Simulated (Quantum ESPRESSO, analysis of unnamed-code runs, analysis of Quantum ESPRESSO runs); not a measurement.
# Reproducing a measured local vibrational mode: Be on a Cd site in CdTe (Quantum ESPRESSO), part 2 of 2

Aim: the local vibrational mode of the Be on a Cd site in CdTe, to be set beside the measurement. Set-up: PBE, GBRV 1.5 PBE, 32-site cell, PBE lattice, k: the zone centre alone. The model is a cell of 32 host atoms with 1 Cd taken out and 1 Be put in. The frequencies come from force constants among the defect atom and its neighbours, with the masses of the isotopes named.

Quantum ESPRESSO 7.5; PBE, GBRV 1.5 PBE, 32-site cell, PBE lattice, k: the zone centre alone.

So far: Starting point; Relaxation, charge 0.

**3. Atom Be7 moved by 0.015 A along x**

Force constants come from the forces after small displacements; symmetry gives the rest. One such run is shown.

This step: Quantum ESPRESSO plane-wave DFT, PBE, GBRV 1.5 PBE potentials; single point of a defect supercell.

pw.in reads:

```
&CONTROL
  calculation = 'scf'
  prefix = 'pwscf'
  outdir = './tmp'
  pseudo_dir = './pseudo'
  tprnfor = .true.
  disk_io = 'low'
/
&SYSTEM
  ibrav = 0
  nat = 32
  ntyp = 3
  ecutwfc = 45
  ecutrho = 360
  nbnd = 144
  occupations = 'smearing'
  smearing = 'fd'
  degauss = 0.00073499
/
&ELECTRONS
  conv_thr = 1d-10
  electron_maxstep = 100
  mixing_beta = 0.5
/
ATOMIC_SPECIES
Cd   112.4140 cd_pbe_v1.uspp.F.UPF
Be     9.0122 be_pbe_v1.4.uspp.F.UPF
Te   127.6000 te_pbe_v1.uspp.F.UPF
CELL_PARAMETERS angstrom
  -6.6299189394    6.6299189394   -6.6299189394
   6.6299189394    6.6299189394    6.6299189394
   6.6299189394   -6.6299189394   -6.6299189394
ATOMIC_POSITIONS crystal
Cd     0.0036917846    0.0118543712    0.0036917846
Cd     0.0036917846    0.2536917846    0.7618543712
[... 1 atom line left out ...]
Cd     0.0081625865    0.7463082154    0.2500000000
[... 1 atom line left out ...]
Cd     0.2500000000    0.2581625865    0.4963082154
Be     0.2500000000    0.5011312356    0.2511312356
Cd     0.2500000000    0.7463082154    0.0081625865
[... 2 atom lines left out ...]
Cd     0.4963082154    0.5000000000    0.0081625865
Cd     0.4918374135    0.7418374135    0.7381456288
[... 3 atom lines left out ...]
Cd     0.7381456288    0.7418374135    0.4918374135
[... 2 atom lines left out ...]
Te     0.0291551834    0.5000000000    0.2500000000
[... 2 atom lines left out ...]
Te     0.2500000000    0.2791551834    0.2500000000
Te     0.2500000000    0.5000000000    0.0291551834
[... 4 atom lines left out ...]
Te     0.4708448166    0.7208448166    0.4708448166
[... 3 atom lines left out ...]
Te     0.7549547028    0.7495715046    0.2500000000
K_POINTS gamma
```

The run is started by

```bash
OMP_NUM_THREADS=1 pw.x -in pw.in > pw.out
```

What it wrote:

```text
[banner, memory and clock lines left out]
          URL

     gamma-point specific algorithms are used
     Message from routine setup:
     using ibrav=0 with symmetry is DISCOURAGED, use correct ibrav instead

     G-vector sticks info

     bravais-lattice index     =            0
     lattice parameter (alat)  =      21.7004  a.u.
     unit-cell volume          =    7866.4946 (a.u.)^3
     number of atoms/cell      =           32
     number of atomic types    =            3
     number of electrons       =       280.00
     number of Kohn-Sham states=          144
     kinetic-energy cutoff     =      45.0000  Ry
     charge density cutoff     =     360.0000  Ry
     scf convergence threshold =      1.0E-10
     mixing beta               =       0.5000
     number of iterations used =            8  plain     mixing
     Exchange-correlation= SLA  PW   PBE  PBE
                           (   1   4   3   4   0   0   0)

     celldm(1)=  21.700399  celldm(2)=   0.000000  celldm(3)=   0.000000
     celldm(4)=   0.000000  celldm(5)=   0.000000  celldm(6)=   0.000000

     crystal axes: (cart. coord. in units of alat)
               a(1) = (  -0.577350   0.577350  -0.577350 )
               a(2) = (   0.577350   0.577350   0.577350 )
               a(3) = (   0.577350  -0.577350  -0.577350 )

     reciprocal axes: (cart. coord. in units 2 pi/alat)
               b(1) = (  0.000000  0.866025 -0.866025 )
               b(2) = (  0.866025  0.866025 -0.000000 )
               b(3) = (  0.866025  0.000000 -0.866025 )

     PseudoPot. # 1 for Cd read from file:
     cd_pbe_v1.uspp.F.UPF
     Pseudo is Ultrasoft + core correction, Zval = 12.0
     Generated by new atomic code, or converted to UPF format
     Using radial grid of  889 points,  6 beta functions with:
                l(1) =   0
                l(2) =   0
                l(3) =   1
                l(4) =   1
                l(5) =   2
                l(6) =   2
     Q(r) pseudized with  6 coefficients,  rinner =    1.000   1.000   1.000
                                                       1.000   1.000

     PseudoPot. # 2 for Be read from file:
     be_pbe_v1.4.uspp.F.UPF
     Pseudo is Ultrasoft, Zval =  4.0
     Generated by new atomic code, or converted to UPF format
     Using radial grid of  769 points,  6 beta functions with:
                l(1) =   0
                l(2) =   0
                l(3) =   0
                l(4) =   1
                l(5) =   1
                l(6) =   2
     Q(r) pseudized with 10 coefficients,  rinner =    1.000   1.000   1.000
                                                       1.000   1.000

     PseudoPot. # 3 for Te read from file:
     te_pbe_v1.uspp.F.UPF
     Pseudo is Ultrasoft + core correction, Zval =  6.0
     Generated by new atomic code, or converted to UPF format
     Using radial grid of  891 points,  5 beta functions with:
                l(1) =   0
                l(2) =   0
                l(3) =   1
                l(4) =   1
                l(5) =   2
     Q(r) pseudized with  6 coefficients,  rinner =    1.800   1.800   1.800
                                                       1.800   1.800

     atomic species   valence    mass     pseudopotential
     Cd               12.00   112.41400     Cd( 1.00)
     Be                4.00     9.01220     Be( 1.00)
     Te                6.00   127.60000     Te( 1.00)

      4 Sym. Ops. (no inversion) found ( 3 have fractional translation)

   Cartesian axes

     site n.     atom                  positions (alat units)
         1        Cd     tau(   1) = (   0.0068441   0.0068441   0.0025812  )
         2        Cd     tau(   2) = (   0.5841944  -0.2912564  -0.2955193  )
         3        Cd     tau(   3) = (   0.5705061   0.0068441  -0.0025812  )
         4        Cd     tau(   4) = (   0.5705061   0.2912564   0.2818310  )
         5        Cd     tau(   5) = (   0.2886751  -0.2886751  -0.5773503  )
         6        Cd     tau(   6) = (   0.2912564   0.0068441  -0.2818310  )
         7        Be     tau(   7) = (   0.2899814   0.2886751  -0.0000000  )
         8        Cd     tau(   8) = (   0.2912564   0.5705061   0.2818310  )
         9        Cd     tau(   9) = (  -0.0068441  -0.0068441  -0.5747691  )
        10        Cd     tau(  10) = (   0.0068441   0.2912564  -0.2818310  )
        11        Cd     tau(  11) = (   0.0068441   0.5705061  -0.0025812  )
        12        Cd     tau(  12) = (   0.5705061   0.2860939  -0.2818310  )
        13        Cd     tau(  13) = (  -0.2886751   0.2886751  -0.5773503  )
        14        Cd     tau(  14) = (  -0.2912564   0.5841944  -0.2955193  )
        15        Cd     tau(  15) = (   0.2886751   0.2886751  -0.5773503  )
        16        Cd     tau(  16) = (   0.2860939   0.5705061  -0.2818310  )
        17        Te     tau(  17) = (   0.4303995  -0.4361207  -0.4299047  )
        18        Te     tau(  18) = (   0.4361207  -0.1469508  -0.1474456  )
        19        Te     tau(  19) = (   0.4161799   0.1611703   0.1275048  )
        20        Te     tau(  20) = (   0.4361207   0.4361207   0.4356259  )
        21        Te     tau(  21) = (   0.1469508  -0.1412296  -0.4299047  )
        22        Te     tau(  22) = (   0.1611703   0.1611703  -0.1275048  )
[...]
Davidson diagonalization with overlap
     ethr =  9.54E-06,  avg # of iterations =  4.0

     negative rho (up, down):  3.292E-01 0.000E+00

     total energy              =   -2173.99830441 Ry
     estimated scf accuracy    <       0.00605023 Ry

     iteration #  5     ecut=    45.00 Ry     beta= 0.50
     Davidson diagonalization with overlap
     ethr =  2.16E-06,  avg # of iterations = 19.0

     negative rho (up, down):  3.295E-01 0.000E+00

     total energy              =   -2173.99921353 Ry
     estimated scf accuracy    <       0.00112750 Ry

     iteration #  6     ecut=    45.00 Ry     beta= 0.50
     Davidson diagonalization with overlap
     ethr =  4.03E-07,  avg # of iterations =  5.0

     negative rho (up, down):  3.298E-01 0.000E+00

     total energy              =   -2173.99932625 Ry
     estimated scf accuracy    <       0.00018081 Ry

     iteration #  7     ecut=    45.00 Ry     beta= 0.50
     Davidson diagonalization with overlap
     ethr =  6.46E-08,  avg # of iterations =  5.0

     negative rho (up, down):  3.300E-01 0.000E+00

     total energy              =   -2173.99940620 Ry
     estimated scf accuracy    <       0.00001452 Ry

     iteration #  8     ecut=    45.00 Ry     beta= 0.50
     Davidson diagonalization with overlap
     ethr =  5.19E-09,  avg # of iterations =  6.0

     negative rho (up, down):  3.300E-01 0.000E+00

     total energy              =   -2173.99941539 Ry
     estimated scf accuracy    <       0.00001453 Ry

     iteration #  9     ecut=    45.00 Ry     beta= 0.50
     Davidson diagonalization with overlap
     ethr =  5.19E-09,  avg # of iterations =  3.0

     negative rho (up, down):  3.301E-01 0.000E+00

     total energy              =   -2173.99941801 Ry
     estimated scf accuracy    <       0.00000069 Ry

     iteration # 10     ecut=    45.00 Ry     beta= 0.50
     Davidson diagonalization with overlap
     ethr =  2.47E-10,  avg # of iterations =  7.0

     negative rho (up, down):  3.301E-01 0.000E+00

     total energy              =   -2173.99941849 Ry
     estimated scf accuracy    <       0.00000046 Ry

     iteration # 11     ecut=    45.00 Ry     beta= 0.50
     Davidson diagonalization with overlap
     ethr =  1.64E-10,  avg # of iterations =  2.0

     negative rho (up, down):  3.301E-01 0.000E+00

     total energy              =   -2173.99941856 Ry
     estimated scf accuracy    <       0.00000005 Ry

     iteration # 12     ecut=    45.00 Ry     beta= 0.50
     Davidson diagonalization with overlap
     ethr =  1.74E-11,  avg # of iterations =  6.0

     negative rho (up, down):  3.301E-01 0.000E+00

     total energy              =   -2173.99941861 Ry
     estimated scf accuracy    <          6.2E-09 Ry

     iteration # 13     ecut=    45.00 Ry     beta= 0.50
     Davidson diagonalization with overlap
     ethr =  2.22E-12,  avg # of iterations =  4.0

     negative rho (up, down):  3.301E-01 0.000E+00

     total energy              =   -2173.99941861 Ry
     estimated scf accuracy    <          1.5E-09 Ry

     iteration # 14     ecut=    45.00 Ry     beta= 0.50
     Davidson diagonalization with overlap
     ethr =  5.38E-13,  avg # of iterations =  3.0

     negative rho (up, down):  3.301E-01 0.000E+00

     End of self-consistent calculation

          k = 0.0000 0.0000 0.0000 ( 20072 PWs)   bands (ev):

   -96.4565  -6.5765  -6.3147  -6.1785  -6.1779  -6.1778  -6.1777  -6.1776
    -6.1772  -6.1695  -6.1695  -6.1423  -6.1379  -6.1342  -6.0573  -6.0530
    -6.0484  -3.8338  -3.8335  -3.8332  -3.7860  -3.7860  -3.7856  -3.7854
    -3.7849  -3.7844  -3.7830  -3.7830  -3.7827  -3.7804  -3.7794  -3.7789
    -3.7751  -3.7745  -3.7739  -3.7720  -3.7686  -3.7682  -3.7674  -3.7514
    -3.7513  -3.7359  -3.7358  -3.7358  -3.7163  -3.7094  -3.7093  -3.7073
    -3.7068  -3.7063  -3.6644  -3.6626  -3.6612  -3.6580  -3.6526  -3.6525
    -3.6514  -3.6506  -3.6501  -3.6496  -3.6490  -3.6486  -3.6475  -3.6453
    -3.6452  -3.6443  -3.6439  -3.6433  -3.6433  -3.6431  -3.6425  -3.6370
    -3.6369  -3.6366  -3.6230  -3.6229  -3.6079  -3.4982  -3.4964  -3.4936
[...]
0.9214   0.9223   0.9232   2.0543   2.0572   2.0602   2.3246   2.3247
     2.3535   2.3790   2.3793   2.3795   2.4041   2.4061   2.4080   2.5771
     2.5786   2.5801   2.6405   2.6408   2.6412   3.3937   3.4000   3.4064
     3.4178   3.4180   3.5335   3.5340   3.5344   3.6149   3.6401   3.6412
     3.6423   4.2033   4.2047   4.2060   4.7713   6.6573   6.6941   6.7007

     the Fermi energy is     4.4792 ev

!    total energy              =   -2173.99941861 Ry
     estimated scf accuracy    <          8.8E-11 Ry
     smearing contrib. (-TS)   =      -0.00000000 Ry
     internal energy E=F+TS    =   -2173.99941861 Ry

     The total energy is F=E-TS. E is the sum of the following terms:
     one-electron contribution =    -769.30014741 Ry
     hartree contribution      =     564.24691735 Ry
     xc contribution           =    -826.29612041 Ry
     ewald contribution        =   -1142.65006814 Ry

     convergence has been achieved in  14 iterations

     negative rho (up, down):  3.301E-01 0.000E+00

     Forces acting on atoms (cartesian axes, Ry/au):

     atom    1 type  1   force =     0.00016486    0.00012865   -0.00017569
     atom    2 type  1   force =     0.00016486    0.00017569   -0.00012865
     atom    3 type  1   force =     0.00001315    0.00002781    0.00001315
     atom    4 type  1   force =     0.00001315   -0.00001315   -0.00002781
     atom    5 type  1   force =    -0.00009466   -0.00000000   -0.00000000
     atom    6 type  1   force =    -0.00026323    0.00018605    0.00018605
     atom    7 type  2   force =    -0.00236315   -0.00000000   -0.00000000
     atom    8 type  1   force =    -0.00026323   -0.00018605   -0.00018605
     atom    9 type  1   force =     0.00001315   -0.00002781   -0.00001315
     atom   10 type  1   force =     0.00016486   -0.00017569    0.00012865
[...]
atom   28 type  3   force =     0.00061852    0.00029825   -0.00029825
     atom   29 type  3   force =     0.00027382   -0.00011344   -0.00025026
     atom   30 type  3   force =     0.00027382    0.00025026    0.00011344
     atom   31 type  3   force =     0.00027382   -0.00025026   -0.00011344
     atom   32 type  3   force =     0.00027382    0.00011344    0.00025026

     Total force =     0.003240     Total SCF correction =     0.000030
```

The run converged, but on settings that a careful run would not use, so its numbers are not the defect's.

**4. Local vibrational modes**

Analysis of the runs above: force constants by central differences of Quantum ESPRESSO plane-wave DFT, PBE, GBRV 1.5 PBE potentials forces among the atoms nearest to a defect, the others at rest.

The run converged, but on settings that a careful run would not use, so its numbers are not the defect's.

**5. Outcome**

This set-up is not sound: the zone centre alone in a small cell. For the record: Threefold local mode of Be: computed 355 cm⁻¹, measured 390 cm⁻¹; 35 cm⁻¹ (9 %) below the measurement.

[Logs are printed without paths, hosts, clocks, repeated set-up lines and the standing remarks that a program may print on its own settings, such as how far it seeks lower states.]

[Hosts, paths, dates, database ids (printed as entryN), source tags and the programs' standing remarks are cut or masked in the printed files.]

[For some hosts the program warned that the k-mesh of the response run may be too coarse for force constants and the static dielectric constant; such warnings are not shown here.]
